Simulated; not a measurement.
**Cubic perovskite-type RbCaH3, size series (1715 atoms): a single point**

What does DFT give for cubic perovskite-type RbCaH3, size series (1715 atoms) as built?

Calculated with an electronic-structure code; Kohn-Sham DFT, PBE, PAW (set soft_2), localised support functions (medium).

**1. The starting structure**

The cell holds 1715 atoms: 343 Rb, 343 Ca and 1029 H. Its edges and angles: a = 31.829 Å, b = 31.829 Å, c = 31.829 Å, α = 90.0°, β = 90.0°, γ = 90.0°. It derives from RbCaH3 (cubic perovskite-type), repeated 7×7×7. Cubic perovskite-type RbCaH3 (cell 4.547, 4.547, 4.547, 90, 90, 90), 7 x 7 x 7 conventional cells; every coordinate displaced by a Gaussian of 0.05 Å.

Limits known from the start: The Brillouin zone is sampled at Γ only, in a cell whose shortest periodic width is 32 Å.

**2. Support functions medium**

One self-consistent run at the given positions yields energy and forces.

Input file input.yaml:

```yaml
crystal:
  lattice:
    - [31.829, 0.0, 0.0]
    - [0.0, 31.829, 0.0]
    - [0.0, 0.0, 31.829]
  atoms:
    - { symbol: Rb, position: [0.003, 0.00142, 0.00039] }
    - { symbol: Ca, position: [0.07231, 0.07061, 0.07415] }
    - { symbol: H, position: [0.07033, 0.06928, 0.99816] }
    - { symbol: H, position: [0.00036, 0.07254, 0.07338] }
    - { symbol: H, position: [0.07235, 0.99761, 0.07171] }
    - { symbol: Rb, position: [0.00029, 0.99681, 0.14189] }
    - { symbol: Ca, position: [0.06917, 0.06956, 0.21404] }
    - { symbol: H, position: [0.07165, 0.0705, 0.14031] }
    - { symbol: H, position: [0.99966, 0.0725, 0.21445] }
    - { symbol: H, position: [0.06684, 0.99919, 0.21445] }
    - { symbol: Rb, position: [0.9984, 0.00083, 0.28658] }
    - { symbol: Ca, position: [0.07157, 0.07313, 0.35784] }
    - { symbol: H, position: [0.07352, 0.07234, 0.28551] }
    - { symbol: H, position: [0.99972, 0.07211, 0.36024] }
    - { symbol: H, position: [0.06789, 0.99766, 0.35486] }
    - { symbol: Rb, position: [0.00227, 0.99924, 0.42935] }
    - { symbol: Ca, position: [0.06929, 0.07174, 0.49998] }
    - { symbol: H, position: [0.06927, 0.06855, 0.42901] }
    - { symbol: H, position: [0.99858, 0.07282, 0.50071] }
    - { symbol: H, position: [0.07369, 0.99867, 0.49911] }
    - { symbol: Rb, position: [0.99871, 0.99919, 0.57149] }
    - { symbol: Ca, position: [0.07207, 0.07038, 0.64644] }
    - { symbol: H, position: [0.07274, 0.07067, 0.56941] }
    - { symbol: H, position: [0.00153, 0.07194, 0.64148] }
    - { symbol: H, position: [0.07125, 0.99708, 0.64315] }
    - { symbol: Rb, position: [0.999, 0.00235, 0.71075] }
    - { symbol: Ca, position: [0.07269, 0.07117, 0.78516] }
    - { symbol: H, position: [0.07072, 0.07155, 0.71756] }
    - { symbol: H, position: [0.99999, 0.07057, 0.78308] }
    - { symbol: H, position: [0.07079, 0.99783, 0.7864] }
    - { symbol: Rb, position: [0.99907, 0.99949, 0.85765] }
    - { symbol: Ca, position: [0.07095, 0.07176, 0.92794] }
    [... 1677 atom lines left out ...]
    - { symbol: H, position: [0.92982, 0.85604, 0.78484] }
    - { symbol: Rb, position: [0.85704, 0.85656, 0.85805] }
    - { symbol: Ca, position: [0.92931, 0.92905, 0.92964] }
    - { symbol: H, position: [0.92938, 0.92965, 0.85467] }
    - { symbol: H, position: [0.85768, 0.92851, 0.9316] }
    - { symbol: H, position: [0.92681, 0.85711, 0.92887] }
kpoints:
  mp_grid: { grid: [1, 1, 1] }
hamiltonian:
  xc: pbe
scf:
  occupations: { method: gaussian, width: 0.05 }
  eigensolver: { kind: { support_functions: { accuracy: medium } } }
  max_iter: 150
output:
  forces: true
  stress: true
  populations: true
  dos:
    method: { smearing: { sigma: 0.15 } }
    de: 0.1
    projected: { site_lists: { Ca: [Ca], H: [H], Rb: [Rb] } }
  write_density: true
  write_potential: true
  volumetric_format: npy
```

On the command line:

```sh
> dft run input.yaml --threads 32 --pin off --max-ram 143360MiB --backend cuda --events-out ev --progress --plain --runs-dir out
```

Numbers of over 12 decimals in the logs are rounded to 6 here.

The program printed:

```text
Warning: scf.eigensolver.kind.support_functions: disabling space-group detection — the functions' gradient is summed over unrotated k-points, so no spatial operation reduces the k-mesh or symmetrises the density; time reversal is kept, so that k and −k are solved as one point where they differ and the mesh holds both, and exact exchange and, on two spinor components, a DFT+U term hold to it where the run has them: [...]
settings of this run that can trade accuracy for cost: scf.eigensolver.kind.support_functions [...]
Engine: dft, aarch64-unknown-linux-gnu
Pseudopotentials: kind: paw
Pseudopotential: Rb, paw, valence charge 9, recommended cutoff 420 eV (normal), Rb.paw
Pseudopotential: Ca, paw, valence charge 10, recommended cutoff 420 eV (normal), Ca.paw
Pseudopotential: H, paw, valence charge 1, recommended cutoff 420 eV (normal), H.paw
Functional definition: PBE
  parameter kappa = 0.804
  parameter beta = 0.066725
  exchange = pbe_x(kappa = kappa, mu = beta*pi^2/3)
  correlation = pbe_c(beta = beta)
device memory: the entry about to start is reckoned to put 25.1 GiB on a device that reports 182.5 GiB free
GPU FFT provider: cuFFT
GPU libraries: cuBLAS 13.8.1, cuFFT 12.4.0, cuSOLVER 12.3.2
GPU matrix products: emulated (plane waves: as basis.precision tells), large ones in fixed point in workspaces of 1.00 GiB
Crystal: 1715 atoms, lattice volume = 32245.490 Å³
Basis set: ecut = 420 eV, 630235 PW (Γ), exchange–correlation on 432×432×432 points (8 copies of the dense FFT grid, shifted against one another)
Bands: 4528, of which v1, the nominal top of the filled ones, is band 3773 counted from 1 (3772 counted from 0)
Symmetry: 1 space group operations
k-points: 1
Non-local potential: Rb, projectors of the file, l = 0: 3, l = 1: 2, l = 2: 2
Non-local potential: Ca, projectors of the file, l = 0: 3, l = 1: 2, l = 2: 2
Non-local potential: H, projectors of the file, l = 0: 2, l = 1: 1
PAW form: soft (Blöchl's): semilocal exchange-correlation on the pseudo side does not see the compensation charge
PAW one-centre angular grid: Rb, 110 points (default); XC on 64 Gauss nodes
PAW one-centre angular grid: Ca, 110 points (default); XC on 64 Gauss nodes
PAW one-centre angular grid: H, 110 points (default); XC on 64 Gauss nodes
Initial density: superposition of atomic densities (chi_scale 0.1, normalization cell, long waves kept (reshape's long-wave potential 0.03 eV rms))
Initial wavefunctions: pseudopotential atomic-orbital guess
GPU buffer pool allocated for 10077696 grid points (all kernels)
Functional: x = pbe(κ = 0.804, μ = 0.219515), c = pbe(β = 0.066725)
SCF iter   1: F=—  HF=-1760807.614077 eV  |F-HF|=—  |Δ(HF+E_count)|=         —  Δρ=5.99e-2  dr2=1.34e3  ethr=1.00e-1
preconditioner: auto → Resta (q_TF=auto, 2.142 Å⁻¹)  ε∞=6.5  [insulator: Δε(μ)=5.455 eV  Ē_g=11.340 eV  σ=0.050 eV  W_gap=1.00  n_scr=5376 (ndim 8)  ℏωp=13.3 eV  f_vac=0.000  D(μ)=0.00/eV (n_scr^D=0)  ε∞_Penn≈2.4]
SCF iter   2: F=—  HF=-1760818.544201 eV  |F-HF|=—  |Δ(HF+E_count)|=    1.09e1  Δρ=1.61e-2  dr2=8.57e1  ethr=1.78e-2
SCF iter   3: F=—  HF=-1760858.677158 eV  |F-HF|=—  |Δ(HF+E_count)|=    4.01e1  Δρ=7.13e-3  dr2=2.79e1  ethr=1.14e-3  κ⁻¹=1.0e0(r=1)
SCF iter   4: F=—  HF=-1760858.422507 eV  |F-HF|=—  |Δ(HF+E_count)|=   2.55e-1  Δρ=3.25e-3  dr2=2.56e0  ethr=3.70e-4  κ⁻¹=2.3e-2(r=2)
SCF iter   5: F=—  HF=-1760859.037313 eV  |F-HF|=—  |Δ(HF+E_count)|=   6.15e-1  Δρ=1.10e-3  dr2=3.94e-1  ethr=3.39e-5  κ⁻¹=9.7e-3(r=3)
SCF iter   6: F=—  HF=-1760859.401489 eV  |F-HF|=—  |Δ(HF+E_count)|=   3.64e-1  Δρ=2.49e-4  dr2=2.05e-2  ethr=5.22e-6  κ⁻¹=1.9e-4(r=4)
SCF iter   7: F=—  HF=-1760859.625651 eV  |F-HF|=—  |Δ(HF+E_count)|=   2.24e-1  Δρ=8.16e-5  dr2=1.78e-3  ethr=2.72e-7  κ⁻¹=2.2e-5(r=5)
SCF iter   8: F=—  HF=-1760859.713938 eV  |F-HF|=—  |Δ(HF+E_count)|=   8.83e-2  Δρ=1.83e-5  dr2=9.65e-5  ethr=2.37e-8  κ⁻¹=5.5e-7(r=6)
SCF iter   9: F=—  HF=-1760859.771212 eV  |F-HF|=—  |Δ(HF+E_count)|=   5.73e-2  Δρ=1.08e-5  dr2=3.20e-5  ethr=1.28e-9  κ⁻¹=1.2e-7(r=7)
SCF iter  10: F=—  HF=-1760859.810276 eV  |F-HF|=—  |Δ(HF+E_count)|=   3.91e-2  Δρ=6.83e-6  dr2=1.11e-5  ethr=4.24e-10  κ⁻¹=8.6e-8(r=7)
SCF iter  11: F=-1760859.838599 eV  HF=-1760859.838599 eV  |F-HF|=2.42e-8  |Δ(HF+E_count)|=   2.83e-2  Δρ=2.62e-6  dr2=1.88e-6  ethr=1.47e-10
SCF 1 converged in 11 iterations: F = -1760860.072415 eV  dr2 = 1.88e-6
  greatest PAW one-centre occupation: 0.995 electrons in one spin orbital (limit 2), on the Ca atom at site 181 (counted from 0), in its partial waves of l = 0
output.dos: on the support functions the solved levels are converged up to 2.553 eV from the Fermi level, so that the curves end at 1.737 eV, below the run's highest bands: a larger scf.n_extra_bands or scf.max_iter (beside forces or a stress its default or more) can extend them
SCF converged after 11 iterations
Stability not checked: this state was not tested for a lower state beside it, because the mixer in use, unlike msr1, does not test its closes by its own steps (another_mixer; see scf.mixing.algorithm and scf.lower_state_search)
Free energy (F): -1760860.072415 eV
Harris-Foulkes:  -1760860.072415 eV  (|F-HF|=2.42e-8)
Internal energy: -1760860.072415 eV  (E = F + TS)
E sigma→0 (E₀):  -1760860.072415 eV
Fermi energy:    3.887884 eV
--- Per-component energies (eV) ---
  E_band       = -89507.827744
  E_kinetic    = 175143.281992
  E_local      = -487544.915291  (includes V_loc(G=0)·N_el)
  E_nonlocal   = 82556.778812
  E_softening  = 0.109847  (part of E_nonlocal)
  E_grid_corr  = -0.185153  (part of E_nonlocal)
  E_hartree    = 146791.289050
  E_xc         = -101306.646391
  E_vxc        = -117848.064368  (∫ρ·V_xc dr)
  E_paw        = -1192854.031238  (= ΣΔE_a)
  E_vpaw       = -35396.350717  (= ΣTr[D̂ρ^β])
  E_aug_tail   = -1.200372  (compensation charges beyond the density's cutoff)
  E_ewald      = -383644.395163
  E_smearing   = -0.000000  (= −TS)
  E_closure    = -0.000000  (closes the sum)
  E_support_correction = -0.233816  (second-order, or where that is not computed along the SCF)
  E_support_correction_error = 2.3e-2  (of E_support_correction; not in F)
  Σ components = -1760860.072415   (vs F -1760860.072415, Δ=0.00e0)
--- Forces (eV/Å), atoms counted from 1 ---
[... 1715 lines of forces left out ...]
  max |Σ_I F_I| component: 4.21e-3 eV/Å
--- Stress (GPa, compression-positive) ---
        0.027380       0.003103       0.002769
        0.003103       0.021392       0.003338
        0.002769       0.003338       0.018068
  P = ⅓ Tr σ = 0.0223 GPa (0.223 kbar)
--- Band table (eV) ---
[... left out ...]
  guard bands above this table: 547 of the run's 4528 bands (output.publish_guard_bands: true publishes all)
--- Löwdin populations: 1715 sites ---
  site symbol       q [e]
[... 1715 lines, one an atom, left out ...]
  spilling = 0.010457 (of n_electrons = 7546.000000)
```

Run time: 27 s. Hardware: 1 × NVIDIA GB200 with 32 threads of Arm Neoverse V2, shared host; peak memory 8.6 GiB; 1.8 min of CPU time.

That memory is the host's; the program planned up to 25.1 GiB on the GPU. Forces of this run were stored rounded, and per-atom blocks of the log weren't kept.

The program notes that the band table was not solved further than the SCF left it and it switched symmetry off.

The run gave:

```yaml
free_energy: -1760860.0724 eV
free_energy_per_atom: -1026.7406 eV/atom
scf_cycles: 11
pressure: 0.02228 GPa
r_m_s_force_component: 0.2046 eV/Å
longest_force: 1.364 eV/Å
fermi_energy: 3.888 eV
spacing_of_highest_filled_and_lowest_empty_level: 2.937 eV
spilling_of_the_projection: 0.01046
```

Length of the force by element:

```tsv
element	coordination	atoms	mean length of the force (eV/Å)	spread	least	most
Ca	all	343	0.543	0.232	0.0972	1.36
H	all	1029	0.244	0.158	0.0183	1.01
Rb	all	343	0.146	0.0663	0.027	0.397
```

Löwdin charges by element (they lack the spilled electrons, 0.046 e an atom on average):

```tsv
element	coordination	atoms	mean charge (e)	spread	least	most
Ca	all	343	1.53	0.0015	1.52	1.53
H	all	1029	-0.648	0.003	-0.657	-0.638
Rb	all	343	0.645	9.0e-4	0.642	0.647
```

Density of states as counts of states in windows of 1 eV (from the Fermi level), total and some projections:

```tsv
from (eV)	to (eV)	total	H s	Ca s	Rb p
-18	-12	0.0	0.0	0.0	0.0
-12	-11	1948.8	10.0	9.3	1923.3
-11	-10	109.7	0.3	0.2	108.8
-10	-5	0.0	0.0	0.0	0.0
-5	-4	59.2	27.5	14.8	0.9
-4	-3	414.0	255.2	99.0	11.2
-3	-2	1072.0	915.5	41.1	6.9
-2	-1	512.7	464.9	1.6	2.7
-1	1	0.0	0.0	0.0	0.0
```

Between -26 and -18 eV lie 2058 more states.

The stored curve holds about 6174 of the 7546 electrons; the rest, give or take the few that broadening carries across the Fermi level, lie in deeper levels below its range.

Not all projections were asked for or kept, so they needn't add up to the total.

The levels nearest the highest filled one (over half full), pooled over k-points and spins:

```tsv
level less the highest filled one (eV)	occupation
-0.214	2
-0.210	2
-0.171	2
-0.128	2
-0.0711	2
0	2
2.94	0
2.94	0
2.95	0
2.97	0
2.98	0
2.98	0
```

Mean Löwdin charges: Ca +1.53, H -0.65, Rb +0.64 e (they miss 1.0 % of the electrons, so they add up to more than the cell's charge).

**3. Structure statistics**

Bonds and neighbours are counted at the geometry of the runs.

Density 2.27 g/cm³, 18.80 Å³ an atom.

Pair distribution functions g(r), in bins of 0.2 Å:

```tsv
r (Å)	total	H-H	H-Ca	H-Rb	Ca-Ca	Ca-Rb	Rb-Rb
2.00	0.04	0.00	0.15	0.00	0.00	0.00	0.00
2.20	2.23	0.00	9.29	0.00	0.00	0.00	0.00
2.40	1.21	0.00	5.03	0.00	0.00	0.00	0.00
2.60	0.00	0.00	0.00	0.00	0.00	0.00	0.00
2.80	0.00	0.00	0.00	0.00	0.00	0.00	0.00
3.00	0.37	0.48	0.00	0.82	0.00	0.00	0.00
3.20	5.83	8.12	0.00	12.15	0.00	0.00	0.00
3.40	0.75	1.05	0.00	1.53	0.00	0.00	0.00
3.60	0.00	0.00	0.00	0.00	0.00	0.01	0.00
3.80	0.47	0.00	0.00	0.00	0.00	5.93	0.00
4.00	1.06	0.00	0.00	0.00	0.00	13.20	0.00
4.20	0.02	0.00	0.00	0.00	0.00	0.22	0.00
4.40	0.56	0.93	0.00	0.00	2.85	0.00	2.72
4.60	1.59	2.64	0.00	0.00	7.85	0.00	8.04
4.80	0.04	0.05	0.06	0.00	0.15	0.00	0.11
5.00	1.65	0.00	6.84	0.00	0.00	0.00	0.00
5.20	1.12	0.00	4.66	0.00	0.00	0.00	0.00
5.40	0.77	1.08	0.01	1.58	0.00	0.00	0.00
5.60	3.73	5.17	0.00	7.78	0.00	0.00	0.00
5.80	0.14	0.19	0.00	0.29	0.00	0.00	0.00
6.00	0.00	0.00	0.00	0.00	0.00	0.00	0.00
6.20	0.08	0.13	0.00	0.00	0.41	0.00	0.34
6.40	1.73	2.90	0.00	0.00	8.62	0.00	8.79
6.60	0.45	0.60	0.37	0.00	1.80	0.00	1.75
6.80	1.59	0.00	6.64	0.00	0.00	0.00	0.00
7.00	0.54	0.43	1.03	0.60	0.00	0.00	0.00
7.20	2.31	3.20	0.00	4.84	0.00	0.01	0.00
7.40	0.53	0.23	0.00	0.35	0.00	4.51	0.00
```

Bonds by pair of elements; cutoffs follow the first minimum of g(r), held within bounds set by covalent radii, and pairs that aren't listed don't count as bonded:

```tsv
pair A-B	cutoff (Å)	bonds	mean length (Å)	spread (Å)	shortest (Å)	B about A	A about B
H-Ca	2.83	2058	2.28	0.072	2.03	2	6
H-Rb	3.64	4116	3.22	0.07	2.98	4	12
```

How many atoms have how many bonded neighbours:

```tsv
element	mean	6	12
Ca	6	343	0
H	6	1029	0
Rb	12	0	343
```

Bond angles (no mean is given where the spread exceeds 20°):

```tsv
angle	count	mean (°)	spread (°)
Ca-H-Rb	8232	90	2.2
Rb-H-Rb	6174	-	-
H-Ca-H	5145	-	-
Ca-H-Ca	1029	176	2
```

For some of the pairs, g(r) has its first main peak near 3.21 Å (H-H), 2.27 Å (H-Ca), 3.21 Å (H-Rb), 4.54 Å (Ca-Ca), 3.93 Å (Ca-Rb) and 4.54 Å (Rb-Rb). With the cutoffs above, all Ca atoms have 6, all H atoms have 6 and all Rb atoms have 12 bonded neighbours. The Ca-H-Rb angle averages 90° with a spread of 2°.

Local excerpt of 14 atoms (numbers count through the whole input) about H1295, picked at random; x, y, z are measured from there.

```tsv
atom	x	y	z	distance (Å)	bonds	Löwdin charge (e)	Fx	Fy	Fz (eV/Å)
H1295	0.00	0.00	0.00	0.00	6	-0.65	-0.08	0.48	-0.03
Ca1257	-0.07	-2.17	-0.01	2.17	6	1.53	-0.09	-0.28	-0.40
Ca1292	-0.07	2.33	-0.08	2.34	6	1.53	0.00	0.05	0.12
H1504	2.12	-2.20	-0.07	3.06	6	-0.65	0.47	-0.05	0.06
Rb1506	2.20	0.03	2.19	3.11	12	0.65	0.03	0.10	0.01
H1228	-0.07	-2.27	2.18	3.14	6	-0.65	0.03	0.06	0.35
H1259	-2.29	-2.19	0.00	3.17	6	-0.65	-0.13	0.01	-0.04
Rb1261	-2.30	0.11	2.20	3.18	12	0.64	-0.06	-0.01	0.03
H1263	-0.04	2.35	2.20	3.22	6	-0.65	-0.03	0.00	0.10
Rb1536	2.24	0.08	-2.32	3.22	12	0.65	0.00	-0.06	-0.09
H1258	-0.07	-2.18	-2.39	3.24	6	-0.65	-0.01	-0.03	0.31
Rb1291	-2.28	0.06	-2.30	3.24	12	0.64	-0.02	-0.05	-0.17
H1539	2.27	2.36	-0.03	3.28	6	-0.65	-0.31	0.00	-0.03
H1293	-0.10	2.36	-2.35	3.33	6	-0.65	-0.01	0.00	0.13
```

The column of bonds counts only the pairs H-Ca within 2.83 Å, H-Rb within 3.64 Å; other neighbours, such as metal atoms beside each other in a compound, aren't counted, and periodic images can show an atom twice.

**4. Support functions low**

The support functions are set to the level low, against medium in the reference.

This step: Kohn-Sham DFT, PBE, PAW (set soft_2), localised support functions (low).

input.yaml, the sections that differ from step 2:

```yaml
scf:
  occupations: { method: gaussian, width: 0.05 }
  eigensolver: { kind: { support_functions: { accuracy: low } } }
  max_iter: 150
output:
  forces: true
# crystal, kpoints, hamiltonian: as in step 2
```

The program printed:

```text
[...]
GPU FFT provider: cuFFT
GPU libraries: cuBLAS 13.8.1, cuFFT 12.4.0, cuSOLVER 12.3.2
[...]
Crystal: 1715 atoms, lattice volume = 32245.490 Å³
Basis set: ecut = 420 eV, 630235 PW (Γ), exchange–correlation on 432×432×432 points (8 copies of the dense FFT grid, shifted against one another)
Bands: 4528, of which v1, the nominal top of the filled ones, is band 3773 counted from 1 (3772 counted from 0)
Symmetry: 1 space group operations
k-points: 1
[...]
GPU buffer pool allocated for 10077696 grid points (all kernels)
Eigensolver: Support functions (low, 144×144×144 points, laid for a spacing of at most 0.237286 Å, radius 3.990364 Å, 2 species' potentials softened for the grid, 3 wholly corrected for its errors in the mean over positions, 3 with the egg-box correction, energy correction by stochastic trace)
[...]
SCF iter   1: F=—  HF=-1760807.614077 eV  |F-HF|=—  |Δ(HF+E_count)|=         —  Δρ=5.99e-2  dr2=1.34e3  ethr=1.00e-1
[...]
SCF iter   8: F=—  HF=-1760859.778391 eV  |F-HF|=—  |Δ(HF+E_count)|=   6.98e-2  Δρ=1.69e-5  dr2=8.48e-5  ethr=2.05e-8  κ⁻¹=5.5e-7(r=6)
SCF iter   9: F=-1760859.821723 eV  HF=-1760859.821716 eV  |F-HF|=6.74e-6  |Δ(HF+E_count)|=   4.33e-2  Δρ=9.13e-6  dr2=2.50e-5  ethr=1.12e-9
SCF 1 converged in 9 iterations: F = -1760860.072260 eV  dr2 = 2.50e-5
[...]
SCF converged after 9 iterations
[...]
Free energy (F): -1760860.072260 eV
[...]
Internal energy: -1760860.072260 eV  (E = F + TS)
E sigma→0 (E₀):  -1760860.072260 eV
Fermi energy:    3.887956 eV
[...]
Σ components = -1760860.072260   (vs F -1760860.072260, Δ=0.00e0)
--- Forces (eV/Å), atoms counted from 1 ---
[... 1715 lines of forces left out ...]
  max |Σ_I F_I| component: 3.55e-3 eV/Å
--- Band table (eV) ---
[... left out ...]
[...]
```

The job ended after 14 s (1 × NVIDIA GB200 with 32 threads; peak memory 5.1 GiB).

That memory is the host's; the program planned up to 25.1 GiB on the GPU.

Forces differ from the reference by 0.072 meV/Å r.m.s., 0.035 % of their size.

(Continued in part 2 of 2.)

[Logs are printed without paths, hosts, clocks, repeated set-up lines and the standing remarks that a program may print on its own settings, such as how far it seeks lower states.]

[Hosts, paths, dates, database ids (printed as entryN), source tags and the programs' standing remarks are cut or masked in the printed files.]
